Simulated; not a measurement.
# Charge state −1 of Sb_O in BaZrO3 (I4/mcm), part 2 of 2

One charge state (−1) of a substitutional impurity in BaZrO3 (I4/mcm), run in a cell of 80 host atoms with 1 O taken out and 1 Sb put in.

Plane-wave PAW DFT, PBEsol; relaxation and single points of a defect supercell at fixed charge in a uniform background.

So far: The starting structure; Relaxing the atoms, PBEsol.

**3. Single point on the relaxed structure**

Level of this step: plane-wave PAW DFT, PBEsol; single point of a charged defect supercell on the structure relaxed with PBEsol.

This run also reports how far each state near the gap is spread.

qm1.point/input.yaml reads:

```yaml
crystal:
  checkpoint: "../qm1.relax.run"
  host: checkpoint
total_charge: -1
basis:
  ecutwfc: 420
  xc_grid: 2
hamiltonian:
  xc: pbesol
kpoints:
  mp_grid: { grid: [1, 1, 1] }
scf:
  occupations: { method: fixed }
  max_iter: 100
output:
  forces: true
  eigenvalues: true
  charged_corrections:
    epsilon: [4.93, 4.93, 4.98]
    static_epsilon: [57.05, 57.05, 52.85]
    defect_position: [0.619684, 0.369684, 0.489367]
  eigenstates: { localisation: true }
  populations: true
  band_densities: [{ bands: [v1, v1] }, { bands: [c1, c1] }]
  write_density: true
  write_potential: true
  volumetric_format: npy
checkpoint:
  read: "../qm1.relax.run"
  write: "../qm1.point.run"
  compress: false
  write_wavefunctions: false
  write_every: 100000
```

The run is started by

```bash
$ dft run input.yaml --threads 4 --pin off --max-ram 6594MiB --backend cpu --events-out ev --progress --plain --runs-dir out
```

Numbers of over 12 decimals in the logs are rounded to 6 here.

Output:

```text
[...]
crystal.checkpoint: the structure is that of <dir>, a `relax` run, at its step 11: its result, under pbesol at a charge of -1 e; 80 atoms read, 0 with a starting moment; crystal.structure_sha256 for this input is
[...]
Crystal: 80 atoms, lattice volume = 1165.748 Å³
Basis set: ecut = 420 eV, 22805 PW (Γ), exchange–correlation on 160×160×160 points (8 copies of the dense FFT grid, shifted against one another)
Bands: 405, of which v1, the nominal top of the filled ones, is band 325 counted from 1 (324 counted from 0)
Symmetry: 1 space group operations
[...]
k-points: 1
[...]
Stability of the state it starts from, as read at its close in the unpolarized treatment: not read negative (Ritz values of 1 − χ₀K, real part plus size of imaginary part, from 1.3 to 2.7, by its mixing steps under no symmetry)
[...]
SCF iter   1: F=—  HF=-192752.803439 eV  |F-HF|=—  |Δ(HF+E_count)|=         —  Δρ=1.88e-6  dr2=3.75e-8  ethr=1.82e-11  ⟨swp⟩=3.0  Hψ=989  notcnv=0
[...]
SCF iter   2: F=-192752.803439 eV  HF=-192752.803439 eV  |F-HF|=1.16e-10  |Δ(HF+E_count)|=   1.72e-9  Δρ=8.45e-7  dr2=7.97e-9  ethr=5.77e-12  ⟨swp⟩=8.0  Hψ=2180  notcnv=0
SCF 1 converged in 2 iterations: F = -192752.803439 eV  dr2 = 7.97e-9
[...]
SCF converged after 2 iterations
Free energy (F): -192752.803439 eV
[...]
Internal energy: -192752.803439 eV  (E = F + TS)
E sigma→0 (E₀):  -192752.803439 eV
Fermi energy:    12.280758 eV
[...]
--- Forces (eV/Å), atoms counted from 1 ---
  atom   1  Ba     0.00143805     0.00134175     0.00207453
  atom   2  Ba     0.00011369     0.00012373    -0.00189650
  [... 12 atoms left out ...]
  atom  15  O      0.00007390    -0.00068712    -0.00199691
  [... 26 atoms left out ...]
  atom  42  Ba     0.00187459     0.00136742    -0.00127878
  [... 4 atoms left out ...]
  atom  47  Sb    -0.00192922    -0.00571176     0.00052634
  [... 4 atoms left out ...]
  atom  52  Ba     0.00081893     0.00121677     0.00000909
  [... 1 atom left out ...]
  atom  54  Zr    -0.00032282    -0.00281911     0.00099820
  [... 4 atoms left out ...]
  atom  59  O      0.00162900     0.00303860     0.00003982
  [... 11 atoms left out ...]
  atom  71  Ba     0.00106197     0.00101088     0.00102815
  [... 1 atom left out ...]
  atom  73  Zr    -0.00324452     0.00143195     0.00187532
  [... 6 atoms left out ...]
  atom  80  O      0.00126498     0.00145387    -0.00034123
  max |Σ_I F_I| component: 1.77e-5 eV/Å
[...]
F Makov-Payne    = n/a  (the rows are of the electrons' constant alone; dft place-levels tells what screens the charge)
[...]
--- Band table (eV) ---
[...]
--- Löwdin populations: 80 sites ---
  site symbol       q [e]
     0     Ba      8.2032
     1     Ba      8.1894
  [... 12 atoms left out ...]
    14      O      6.8389
  [... 26 atoms left out ...]
    41     Ba      8.2033
  [... 4 atoms left out ...]
    46     Sb     15.9810
  [... 4 atoms left out ...]
    51     Ba      8.2083
  [... 1 atom left out ...]
    53     Zr     11.0324
  [... 4 atoms left out ...]
    58      O      6.8499
  [... 11 atoms left out ...]
    70     Ba      8.2083
  [... 1 atom left out ...]
    72     Zr     11.0324
  [... 6 atoms left out ...]
    79      O      6.8499
  spilling = 0.010127 (of n_electrons = 650.000000)
--- Band densities, each state counted as filled ---
  window                                       electrons  max residual (eV)  cut levels
  bands: [v1, v1]                               2.000000             3.2e-9           0
  bands: [c1, c1]                               2.000000             1.4e-5           0
```

It took 9.6 s on 4 threads of Arm Neoverse V2, shared host; peak memory 1.7 GiB; 35 s of CPU time.

From eigenstates.tsv, first k-point; energies on the run's zero. The participation number counts the atoms that a state is spread over, of 80; bands count from 0.

```csv
spin,band,energy (eV),occupation,participation,largest share on,share
both,319,9.854,2.00,32.1,O59,0.06
both,320,9.858,2.00,28.6,O67,0.07
both,321,9.910,2.00,30.7,O67,0.06
both,322,11.678,2.00,5.2,Sb47,0.40
both,323,12.145,2.00,4.0,Sb47,0.48
both,324,12.281,2.00,4.1,Sb47,0.48
both,325,13.155,0.00,25.0,Zr3,0.07
both,326,13.246,0.00,20.5,Zr3,0.08
both,327,13.276,0.00,42.3,Zr24,0.04
both,328,13.531,0.00,33.7,Zr14,0.04
both,329,13.600,0.00,22.7,Zr13,0.08
```

Under PBEsol at the zone centre alone, the highest filled state is spread over 4 of 80 atoms, and the lowest empty one, 0.87 eV above it, is spread over 25 of 80 atoms.

Valence electrons by atom (Löwdin), nearest atoms first, with the excess over far atoms of the same element, which can also hold differences between inequivalent host sites (the log counts sites from 0):

```csv
atom,distance from the centre (Å),electrons,excess
Sb47,0.16,15.981,-
Zr73,2.53,11.032,0.194
Zr54,2.53,11.032,0.195
O59,3.07,6.850,-0.021
O80,3.07,6.850,-0.021
Ba52,3.08,8.208,0.016
Ba71,3.08,8.208,0.016
Ba1,3.15,8.203,0.011
```

Smooth density of the highest filled band in the ab plane at fractional z = 0.476, through the centre, with atoms of O and Zr and Sb within 0.45 Å of it.

Ten steps, logarithmic in the rise over the least value, from '0' (0.00 × 1e-2 Å⁻³) to '9' (8.19 × 1e-2 Å⁻³), each cell a mean:
```
010000000000000000000000000000000
000000000000000000000000000000000
000000000000000000000000000000000
000000000000000000000000000000000
000000000000000000000000000000000
000000100000000000000000000000000
000000000000000000000000000000000
000000000000000000000000000000000
000000000011000000001000000000000
000000000000023200000000000110000
000000000000246421000000000000000
000000000000145442011111100000000
000000000000002332233322110000000
000000000000000113444443210000000
000000000000100023479743210000000
000000000000000023479744210011000
000000000000000012334443200000000
000000000000000012233332331000000
000000000000000011111102444310000
000000000000000000000001256420000
000000000000120000000000034200000
000000000000000000001000001001100
000000000000000000000000000000100
000000000000000000000000000000000
```
Columns run along a (11.8 Å), rows up along b (11.8 Å). Atoms in or near the plane, at fractional coordinates: O at (0.11, 0.36), Zr at (0.00, 0.00), Zr at (0.25, 0.25), O at (0.35, 0.40), O at (0.13, 0.12), O at (0.40, 0.15), O at (0.11, 0.86), Zr at (0.00, 0.49), Zr at (0.25, 0.75), O at (0.37, 0.88), O at (0.12, 0.63), Sb at (0.60, 0.35), Zr at (0.50, 0.00), Zr at (0.77, 0.22) and more.

Smooth density of the lowest empty band in the ab plane at fractional z = 0.476, through the centre, with atoms of O and Zr and Sb within 0.45 Å of it.

Ten steps, logarithmic in the rise over the least value, from '0' (0.00 × 1e-3 Å⁻³) to '9' (8.06 × 1e-3 Å⁻³), each cell a mean:
```
788753000024567788985300000246887
954541011013435997454101210144458
762111455314624776310124442254257
542002577524522454310146764264145
211344599534410121013437995243112
003578877786420000035798876654200
013578877786410110024798778864200
101343488533102332134347865653001
433543576510035653378667751221234
644553343201137873234345531002467
634320000024667876653101110011478
798642100246898789875310000245667
898753100134557976664310001357877
964431000022147974222100110256659
752110343268435664234313432147537
431112576357513443245314665358614
101343599556520111012214787424300
013568888787531000134555797444310
012579977666421000135789877986420
000245468731100011014677787765310
333453467642001344333222797311013
654554445420221577668723565300146
852321111102455588546522332012258
778653000014678777864200110146777
```
Columns run along a (11.8 Å), rows up along b (11.8 Å). Atoms in or near the plane, at fractional coordinates: O at (0.11, 0.36), Zr at (0.00, 0.00), Zr at (0.25, 0.25), O at (0.35, 0.40), O at (0.13, 0.12), O at (0.40, 0.15), O at (0.11, 0.86), Zr at (0.00, 0.49), Zr at (0.25, 0.75), O at (0.37, 0.88), O at (0.12, 0.63), Sb at (0.60, 0.35), Zr at (0.50, 0.00), Zr at (0.77, 0.22) and more.

Valence density in the ab plane at fractional z = 0.476, through the centre, with atoms of O and Zr and Sb within 0.45 Å of it. It is the smooth field of the valence electrons, not physical close to the nuclei.

Ten steps, logarithmic in the rise over the least value, from '0' (0 e/Å³) to '9' (13 e/Å³), each cell a mean:
```
764210000001125777531100000011467
654443100124443555444320001233346
236775311257763222477742013576532
136886322357753102478742123677521
013554455434431001245444543454310
001124677642100000112257775221100
001123677641100001223357775210000
013443455422210012566445654322100
136775311223321124687522224565210
136775210123323433565310124776321
433442100011256765322100013554345
753210000001257775311100001222467
763110000123346664322211000002477
643442101356543333345432100012356
235775312478742123589853111246542
136786322456531113589853211468752
013454455532210012356533333366631
001123677641000001222334666433210
000113677642211000011135777521000
012343455434543100011235677521100
024676321236775200135553444322210
125776310125664211257864211233321
543443200012333555446753100122235
764211000000125777533321000011367
```
Columns run along a (11.8 Å), rows up along b (11.8 Å). Atoms in or near the plane, at fractional coordinates: O at (0.11, 0.36), Zr at (0.00, 0.00), Zr at (0.25, 0.25), O at (0.35, 0.40), O at (0.13, 0.12), O at (0.40, 0.15), O at (0.11, 0.86), Zr at (0.00, 0.49), Zr at (0.25, 0.75), O at (0.37, 0.88), O at (0.12, 0.63), Sb at (0.60, 0.35), Zr at (0.50, 0.00), Zr at (0.77, 0.22) and more.

From the caveats of place-levels on the PBEsol run of this state at the zone centre alone, each cut to its opening words:

- charge −1: how wide its charge is, is not read beside other atoms or cores, and a band state would take no correction
- charge −1: its only k-point is the zone centre, where a defect's energies can be off by tenths of an eV or more
- charge −1: the far atoms show a dipole or second moment of the defect's charge, for which the correction takes or leaves out 2.307 eV: further moments aren't read, and [...]
- charge −1: its displacements don't fall off away from the defect: farther atoms stand 0.092 Å off the host's places

**4. Results**

| Quantity | Value |
| --- | --- |
| charge | −1 |
| total moment | none, the run has no spin polarisation |
| energy gained in the first finished relaxation of this state as set up | 8.93 eV, from the randomly displaced start |
| largest displacement from the ideal sites | 0.51 Å |
| neighbours of Sb47 | Zr 2.55, Zr 2.55, Ba 3.04, Ba 3.04, O 3.20, O 3.20, Ba 3.21, Ba 3.21 Å |
| correction by place-levels, image charge and alignment (PBEsol) | -0.16 eV |
| move of Sb47 off its site | 0.16 Å |
| highest filled state at the first k-point | spread over 4 of 80 atoms |
| lowest empty state at the first k-point | 0.87 eV above it, spread over 25 of 80 atoms |

What this shows: At charge −1 the cell relaxes by 8.93 eV from its start (a figure that depends in part on that start) in its first finished relaxation; after the last one (PBEsol) atoms stand up to 0.51 Å from the ideal sites; at the first k-point the highest filled state is spread over 4 of 80 atoms and the lowest empty one lies 0.87 eV above it. place-levels (PBEsol) holds charge −1 at 0 μB, and puts (0/−1) at 2.43 eV above the valence top, with a gap of 3.25 eV. The energy fell by 8.932 eV from the randomly displaced start; against the sites as typed, O58 ends farthest off, by 0.51 Å, once the mean shift is taken out. Filled and empty levels lie under 1 eV apart, and no spin-polarised run was made, so a triplet could lie lower. Limits: sampling at the zone centre alone can move energies of charged and open-shell states by tenths of an eV or more in cells of this size; the static dielectric constant is over ten times the electronic one, which points to a soft mode and may be far too large; PBEsol makes the gap too small and tends to spread out bound carriers; spin–orbit coupling, which can matter with heavy atoms, is left out.

[Logs are printed without paths, hosts, clocks, repeated set-up lines and the standing remarks that a program may print on its own settings, such as how far it seeks lower states.]

[Hosts, paths, dates, database ids (printed as entryN), source tags and the programs' standing remarks are cut or masked in the printed files.]

[A defect's name tells the site on which it was built; relaxed atoms can leave that site.]

[For some hosts the program warned that the k-mesh of the response run may be too coarse for force constants and the static dielectric constant; such warnings are not shown here.]
